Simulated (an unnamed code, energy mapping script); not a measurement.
## Spin model of EuAl4 from collinear orders

Aim: the exchange couplings of EuAl4 from the energies of a few collinear orders, and the ordering temperature that they give.

Main program and level: unnamed code; PBEsol with U = 4.8 eV on Eu f, standard search for lower states, SCF threshold 1e-09 eV; plane waves, collinear spin, no spin–orbit coupling.

**1. Starting point**

It takes space group I4/mmm (No. 139, tetragonal). The conventional cell has a = 4.336 Å, b = 4.336 Å, c = 11.192 Å, α = 90.00°, β = 90.00°, γ = 90.00°. Nearest to Eu lie 16 Al at 3.32 to 3.54 Å. Nearest to Al lie 8 Al at 2.65 to 3.07 Å and 4 Eu at 3.54 Å. Nearest to Al lie 5 Al at 2.56 to 2.65 Å and 4 Eu at 3.32 Å. Farther neighbours are not listed.

The cell comes from a database of computed structures, and need not be the one that the compound takes in experiment.

The U corrects the self-interaction that lets semilocal functionals spread d and f electrons too far. Its value here is typed, not computed. Settings are also changed on purpose: standard search for lower states, SCF threshold 1e-09 eV.

**2. Probe run**

One run in the crystal's own cell, under PBE with U = 5.4 eV on Eu f, shows which elements keep a moment. Transition or f elements with 0.3 μB or more enter the spin model; moments induced on other atoms do not.

input.yaml reads:

```yaml
crystal:
  lattice:
    - [-2.16793605, 2.16793605, 5.59596076]
    - [2.16793605, -2.16793605, 5.59596076]
    - [2.16793605, 2.16793605, -5.59596076]
  atoms:
    - { symbol: Eu, position: [0.0, 0.0, 0.0], spin: 7.0 }
    - { symbol: Al, position: [0.75, 0.25, 0.5] }
    - { symbol: Al, position: [0.25, 0.75, 0.5] }
    - { symbol: Al, position: [0.61421814, 0.61421814, 0.0] }
    - { symbol: Al, position: [0.38578186, 0.38578186, 0.0] }
magnetization:
  spin_polarized: true
kpoints:
  mp_grid: { grid: [13, 13, 13] }
hamiltonian:
  xc: pbe
  hubbard: { sites: [{ species: Eu, l: f, u_eff: 5.4 }] }
scf:
  occupations: { method: fermi_dirac, width: 0.1 }
output:
  eigenvalues: true
```

Run with:

```console
> dft run input.yaml --threads 2 --pin off --max-ram 5120MiB --backend cpu --events-out ev --progress --plain --runs-dir out
```

Numbers of over 12 decimals in the logs are rounded to 6 here.

What it wrote:

```text
basis.fft_grid_basis auto: the FFT boxes are laid along the combinations [[1, 0, 1], [0, 1, 1], [0, 0, 1]] of the cell's own vectors, 4.336, 4.336 and 6.381 Å long. The dense box has 30×30×45 points. Along the cell's own vectors, as sized, it would have 45×45×45, 2.25 times as many. Of the 16 symmetry operations that the crystal satisfies within crystal.symmetry.tolerance (time reversal apart; of a slab, those that k [...]
Eu: projections on atomic orbitals take those of the free atom [Kr 4d10] 4f7 5s2 5p6 5d0 6s2, of charge +0.00 (hamiltonian.pseudopotentials.projection_atoms); the dataset's partial waves leave at most 1.0e-3 of an orbital's norm unspanned inside its sphere
Al: projections on atomic orbitals take those of the free atom [Ne] 3s2 3p1, of charge +0.00 (hamiltonian.pseudopotentials.projection_atoms); the dataset's partial waves leave at most 3.3e-8 of an orbital's norm unspanned inside its sphere
Engine: dft, aarch64-unknown-linux-gnu
Pseudopotentials: kind: paw
Pseudopotential: Eu, paw, valence charge 17, recommended cutoff 420 eV (normal), Eu.paw
Pseudopotential: Al, paw, valence charge 3, recommended cutoff 420 eV (normal), Al.paw
Functional definition: PBE
  parameter kappa = 0.804
  parameter beta = 0.066725
  exchange = pbe_x(kappa = kappa, mu = beta*pi^2/3)
  correlation = pbe_c(beta = beta)
Crystal: 5 atoms, lattice volume = 105.203 Å³
Basis set: ecut = 420 eV, 2059 PW (Γ), FFT grids on a1+a3, a2+a3, a3
Bands: 28, of which v1, the nominal top of the filled ones, is band 15 counted from 1 (14 counted from 0)
Symmetry: 16 space group operations
Space group: I4/mmm (ITA 139), of the structure as read, at distance tolerance 4.7e-5 Å
Magnetic group: BNS 139.531 (UNI 1191), of the structure as read, at distance tolerance 4.7e-5 Å
k-points: 196 of 2197
Non-local potential: Eu, projectors of the file, l = 0: 3, l = 1: 2, l = 2: 2, l = 3: 3
Non-local potential: Al, projectors of the file, l = 0: 2, l = 1: 2, l = 2: 1
PAW form: soft (Blöchl's): semilocal exchange-correlation on the pseudo side does not see the compensation charge
PAW one-centre angular grid: Eu, 590 points (default); XC on 64 Gauss nodes
PAW one-centre angular grid: Al, 110 points (default); XC on 64 Gauss nodes
Initial density: superposition of atomic densities (chi_scale 0.1, normalization cell)
Initial wavefunctions: pseudopotential atomic-orbital guess
Functional: x = pbe(κ = 0.804, μ = 0.219515), c = pbe(β = 0.066725)
SCF iter   1: F=—  HF=-10916.347349 eV  |F-HF|=—  |Δ(HF+E_count)|=         —  Δρ=3.25e-2 (↑3.25e-2 ↓2.33e-2)  dr2=1.21e0  dr2_m=4.31e-1  M=6.947 μB ∫|m|=7.052 μB  β_m=0.30  ethr=3.10e-3  ⟨swp⟩=7.0  Hψ=62161  notcnv=0  defer=123
[...]
SCF iter   2: F=—  HF=-10917.616063 eV  |F-HF|=—  |Δ(HF+E_count)|=   1.66e-4  Δρ=5.37e-4 (↑5.37e-4 ↓1.12e-4)  dr2=6.50e-4  dr2_m=5.28e-5  M=7.057 μB ∫|m|=7.265 μB  β_m=0.30  ethr=1.37e-7  ⟨swp⟩=2.6  Hψ=21300  notcnv=0
SCF iter   3: F=—  HF=-10917.615924 eV  |F-HF|=—  |Δ(HF+E_count)|=   1.40e-4  Δρ=9.63e-5 (↑9.63e-5 ↓7.33e-5)  dr2=1.28e-4  dr2_m=1.74e-7  M=7.055 μB ∫|m|=7.264 μB  β_m=0.32  ethr=1.37e-7  ⟨swp⟩=2.0  Hψ=19927  notcnv=0  defer=1
SCF iter   4: F=—  HF=-10917.615905 eV  |F-HF|=—  |Δ(HF+E_count)|=   1.83e-5  Δρ=5.25e-5 (↑5.25e-5 ↓5.12e-5)  dr2=4.99e-5  dr2_m=4.20e-7  M=7.055 μB ∫|m|=7.264 μB  β_m=0.62  ethr=1.37e-7  ⟨swp⟩=1.5  Hψ=12824  notcnv=0  defer=1
SCF iter   5: F=—  HF=-10917.615892 eV  |F-HF|=—  |Δ(HF+E_count)|=   1.37e-5  Δρ=2.24e-5 (↑2.24e-5 ↓1.05e-5)  dr2=8.29e-7  dr2_m=1.09e-7  M=7.055 μB ∫|m|=7.264 μB  β_m=0.81  ethr=1.37e-7  ⟨swp⟩=2.0  Hψ=13488  notcnv=0  defer=1
SCF iter   6: F=-10917.615892 eV  HF=-10917.615892 eV  |F-HF|=6.07e-9  |Δ(HF+E_count)|=   9.36e-8  Δρ=2.11e-6 (↑2.11e-6 ↓1.87e-6)  dr2=9.05e-9  dr2_m=1.34e-9  M=7.055 μB ∫|m|=7.264 μB  ethr=3.45e-10  ⟨swp⟩=3.9  Hψ=46945  notcnv=0
SCF 1 converged in 6 iterations: F = -10917.615892 eV  dr2 = 9.05e-9
[...]
SCF converged after 13 iterations (7 of them in the search for the orbital order of the open f shells)
Magnetization: 7.0548 μB (18.0274 up, 10.9726 down)
Absolute magnetization: 7.2643 μB (∫|ρ↑−ρ↓|, with the PAW one-centre terms)
Spin contamination: 0.0728 ħ² per cell (⟨S²⟩ above its minimum at these occupations)
Per-site moments (μB) at R_I (Å): [(6.922524, 1.370220), (-0.018067, 1.092098), (-0.018067, 1.092098), (-0.011798, 1.054614), (-0.011798, 1.054614)]
Free energy (F): -10917.615892 eV
Harris-Foulkes:  -10917.615892 eV  (|F-HF|=6.07e-9)
Internal energy: -10917.565358 eV  (E = F + TS)
E sigma→0 (E₀):  -10917.590625 eV
Entropy (-TS):   -0.050533 eV (-10.107 meV/atom)
Fermi energy:    8.484439 eV
--- Per-component energies (eV) ---
  E_band       = -11.361421
  E_kinetic    = 441.584414
  E_local      = -2479.292537  (includes V_loc(G=0)·N_el)
  E_nonlocal   = 519.286617
  E_hartree    = 1041.366099
  E_xc         = -335.139199
  E_vxc        = -317.365232  (∫ρ·V_xc dr)
  E_hubbard    = 0.182894  (on-site DFT+U / exact-exchange correction)
  E_vhub       = -18.405402  (the Hubbard potential's part of the band-sum identity)
  E_paw        = -8259.944041  (= ΣΔE_a)
  E_vpaw       = -239.900851  (= ΣTr[D̂ρ^β])
  E_aug_tail   = -0.000009  (compensation charges beyond the density's cutoff)
  E_ewald      = -1845.609596
  E_smearing   = -0.050533  (= −TS)
  E_closure    = 0.000000  (closes the sum)
  Σ components = -10917.615892   (vs F -10917.615892, Δ=0.00e0)
--- Band table (eV; the first three rows and the last of 392) ---
  k-point 0 ↑: bands = [... 11 lower, 6.3805, 6.4744, 6.4744, 6.5024, 6.5072, 7.7090, 7.7501, 9.0105, ... 9 higher]
  k-point 1 ↑: bands = [... 11 lower, 6.4144, 6.4712, 6.4757, 6.5064, 6.5160, 7.4774, 8.3133, 8.5262, ... 9 higher]
  k-point 2 ↑: bands = [... 11 lower, 6.4611, 6.4671, 6.4821, 6.5012, 6.5244, 7.0356, 7.5595, 9.5411, ... 9 higher]
  k-point 195 ↓: bands = [... 11 lower, 9.0240, 9.5298, 10.2918, 11.0442, 11.1191, 11.4523, 12.1011, 12.3172, ... 9 higher]
Occupation matrices written to <dir>
```

Run time: 66 s. Hardware: 2 threads of Arm Neoverse V2, shared host; peak memory 1.3 GiB; 2 min of CPU time.

In the SCF lines HF is the Harris–Foulkes energy and dr2 the Hartree energy of the density residual, in eV; the loop may stop once dr2 is under the threshold and the program's other checks hold. Hψ counts applications of the Hamiltonian.

Spin moment in the sphere by atom:

| atom | spin moment in the sphere (μB) |
| --- | --- |
| Eu1 | 6.92 |
| Al2 | -0.02 |
| Al3 | -0.02 |
| Al4 | -0.01 |
| Al5 | -0.01 |

The run ends ferromagnetic; Eu carries the moments.

**3. Run 1 (parallel; cell A, 10 atoms)**

Each cell gets its own parallel run on the same mesh, so that most of the mesh error cancels in the differences.

input.yaml reads:

```yaml
crystal:
  lattice:
    - [4.3358721, 0.0, 0.0]
    - [-2.16793605, 2.16793605, 5.59596076]
    - [0.0, -8.6717442, 0.0]
  atoms:
    - { symbol: Eu, position: [0.0, 0.0, 0.5], spin: 7.0 }
    - { symbol: Eu, position: [0.0, 0.0, 0.0], spin: 7.0 }
    - { symbol: Al, position: [0.25, 0.5, 0.375] }
    - { symbol: Al, position: [0.25, 0.5, 0.875] }
    - { symbol: Al, position: [0.75, 0.5, 0.625] }
    - { symbol: Al, position: [0.75, 0.5, 0.125] }
    - { symbol: Al, position: [0.61421814, 0.22843628, 0.80710907] }
    - { symbol: Al, position: [0.61421814, 0.22843628, 0.30710907] }
    - { symbol: Al, position: [0.38578186, 0.77156372, 0.69289093] }
    - { symbol: Al, position: [0.38578186, 0.77156372, 0.19289093] }
magnetization:
  spin_polarized: true
kpoints:
  mp_grid: { grid: [10, 10, 5] }
hamiltonian:
  xc: pbesol
  hubbard: { sites: [{ species: Eu, l: f, u_eff: 4.8 }] }
scf:
  occupations: { method: fermi_dirac, width: 0.1 }
  lower_state_search: standard
  convergence: { dr2_threshold: 1.0e-09 }
output:
  eigenvalues: true
```

What it wrote:

```text
Eu: projections on atomic orbitals take those of the free atom [Kr 4d10] 4f7 5s2 5p6 5d0 6s2, of charge +0.00 (hamiltonian.pseudopotentials.projection_atoms); the dataset's partial waves leave at most 1.0e-3 of an orbital's norm unspanned inside its sphere
Al: projections on atomic orbitals take those of the free atom [Ne] 3s2 3p1, of charge +0.00 (hamiltonian.pseudopotentials.projection_atoms); the dataset's partial waves leave at most 3.3e-8 of an orbital's norm unspanned inside its sphere
Engine: dft, aarch64-unknown-linux-gnu
Pseudopotentials: kind: paw
Pseudopotential: Eu, paw, valence charge 17, recommended cutoff 420 eV (normal), Eu.paw
Pseudopotential: Al, paw, valence charge 3, recommended cutoff 420 eV (normal), Al.paw
Functional definition: PBEsol
  exchange = pbesol_x
  correlation = pbesol_c
Crystal: 10 atoms, lattice volume = 210.406 Å³
Basis set: ecut = 420 eV, 4115 PW (Γ)
Bands: 51, of which v1, the nominal top of the filled ones, is band 29 counted from 1 (28 counted from 0)
Symmetry: 8 space group operations
Space group: I4/mmm (ITA 139), of the structure as read, at distance tolerance 5.9e-5 Å
Magnetic group: BNS 139.531 (UNI 1191), of the structure as read, at distance tolerance 5.9e-5 Å
k-points: 141 of 500
Non-local potential: Eu, projectors of the file, l = 0: 3, l = 1: 2, l = 2: 2, l = 3: 3
Non-local potential: Al, projectors of the file, l = 0: 2, l = 1: 2, l = 2: 1
PAW form: soft (Blöchl's): semilocal exchange-correlation on the pseudo side does not see the compensation charge
PAW frozen core: Eu, regenerated for the run's functional, and the local potential with it (the file was generated under x = pbe(κ = 0.804, μ = 0.219515), c = pbe(β = 0.066725))
PAW frozen core: Al, regenerated for the run's functional, and the local potential with it (the file was generated under x = pbe(κ = 0.804, μ = 0.219515), c = pbe(β = 0.066725))
PAW one-centre angular grid: Eu, 590 points (default); XC on 64 Gauss nodes
PAW one-centre angular grid: Al, 110 points (default); XC on 64 Gauss nodes
Initial density: superposition of atomic densities (chi_scale 0.1, normalization cell)
Initial wavefunctions: pseudopotential atomic-orbital guess
Functional: x = pbesol(κ = 0.804, μ = 0.123457), c = pbesol(β = 0.046)
SCF iter   1: F=—  HF=-21525.140055 eV  |F-HF|=—  |Δ(HF+E_count)|=         —  Δρ=3.12e-2 (↑3.12e-2 ↓2.33e-2)  dr2=2.27e0  dr2_m=8.37e-1  M=13.876 μB ∫|m|=14.073 μB  β_m=0.30  ethr=3.10e-3  ⟨swp⟩=7.1  Hψ=70030  notcnv=0  defer=412
preconditioner: auto → Kerker (q_TF=auto, 2.201 Å⁻¹)  [metal: Δε(μ)=0.014 eV  Ē_g=7.474 eV  σ=0.100 eV  W_gap=0.04  n_scr=36 (ndim 8)  ℏωp=16.6 eV  f_vac=0.000  D(μ)=3.84/eV (n_scr^D=20)]
spin=Collinear: Kerker preconditioning applied to the charge; magnetization (m = ρ↑ − ρ↓) channel mixes plain (no charge-response kernel on spin).
SCF iter   2: F=—  HF=-21525.849575 eV  |F-HF|=—  |Δ(HF+E_count)|=   7.10e-1  Δρ=1.72e-2 (↑1.72e-2 ↓1.63e-2)  dr2=6.74e-1  dr2_m=3.66e-1  M=13.813 μB ∫|m|=14.033 μB  β_m=0.45  ethr=3.10e-3  ⟨swp⟩=3.8  Hψ=28858  notcnv=0  defer=1
SCF iter   3: F=—  HF=-21526.558032 eV  |F-HF|=—  |Δ(HF+E_count)|=   7.08e-1  Δρ=1.83e-2 (↑1.83e-2 ↓7.90e-3)  dr2=8.72e-1  dr2_m=1.66e-1  M=14.041 μB ∫|m|=14.337 μB  β_m=0.47  ethr=1.16e-3  ⟨swp⟩=2.3  Hψ=20373  notcnv=0  defer=2
SCF iter   4: F=—  HF=-21527.246434 eV  |F-HF|=—  |Δ(HF+E_count)|=   6.88e-1  Δρ=1.12e-2 (↑1.12e-2 ↓2.02e-3)  dr2=3.29e-1  dr2_m=6.04e-2  M=14.136 μB ∫|m|=14.497 μB  β_m=0.74  ethr=1.16e-3  ⟨swp⟩=5.5  Hψ=42563  notcnv=0  defer=35
SCF iter   5: F=—  HF=-21527.395025 eV  |F-HF|=—  |Δ(HF+E_count)|=   1.49e-1  Δρ=1.40e-3 (↑1.40e-3 ↓7.10e-4)  dr2=1.31e-2  dr2_m=4.58e-4  M=14.140 μB ∫|m|=14.521 μB  β_m=0.87  ethr=5.66e-4  ⟨swp⟩=6.6  Hψ=46764  notcnv=0  defer=79
SCF iter   6: F=—  HF=-21527.412285 eV  |F-HF|=—  |Δ(HF+E_count)|=   1.73e-2  Δρ=1.03e-3 (↑1.03e-3 ↓2.66e-4)  dr2=1.91e-3  dr2_m=4.63e-4  M=14.115 μB ∫|m|=14.489 μB  β_m=0.93  ethr=2.26e-5  ⟨swp⟩=4.4  Hψ=25820  notcnv=0  defer=25
SCF iter   7: F=—  HF=-21527.415404 eV  |F-HF|=—  |Δ(HF+E_count)|=   3.12e-3  Δρ=5.59e-4 (↑5.59e-4 ↓7.90e-5)  dr2=6.78e-4  dr2_m=1.59e-4  M=14.110 μB ∫|m|=14.485 μB  β_m=0.97  ethr=3.30e-6  ⟨swp⟩=2.8  Hψ=27454  notcnv=0  defer=3
SCF iter   8: F=—  HF=-21527.416172 eV  |F-HF|=—  |Δ(HF+E_count)|=   7.68e-4  Δρ=3.27e-4 (↑3.27e-4 ↓1.93e-5)  dr2=2.40e-4  dr2_m=5.12e-5  M=14.109 μB ∫|m|=14.485 μB  β_m=0.89  ethr=1.17e-6  ⟨swp⟩=2.6  Hψ=26436  notcnv=0  defer=1
Initial density: handed on by an earlier stage of this run
```

It took 2.3 min on 2 threads; peak memory 2.4 GiB.

The run was stopped unfinished when the time set aside for it ran out, so what it printed is not taken as a result.

(Part 1 of 2 ends here.)

[Logs and program files are shortened in this print: banners, set-up blocks, solver, clock and traceback lines can be left out without a mark of their own.]

[Logs are printed without paths, hosts, clocks, repeated set-up lines and the standing remarks that a program may print on its own settings, such as how far it seeks lower states.]

[Hosts, paths, dates, database ids (printed as entryN), source tags and the programs' standing remarks are cut or masked in the printed files.]

[Where a cell is said to come from a database of computed structures, the database is the Materials Project.]
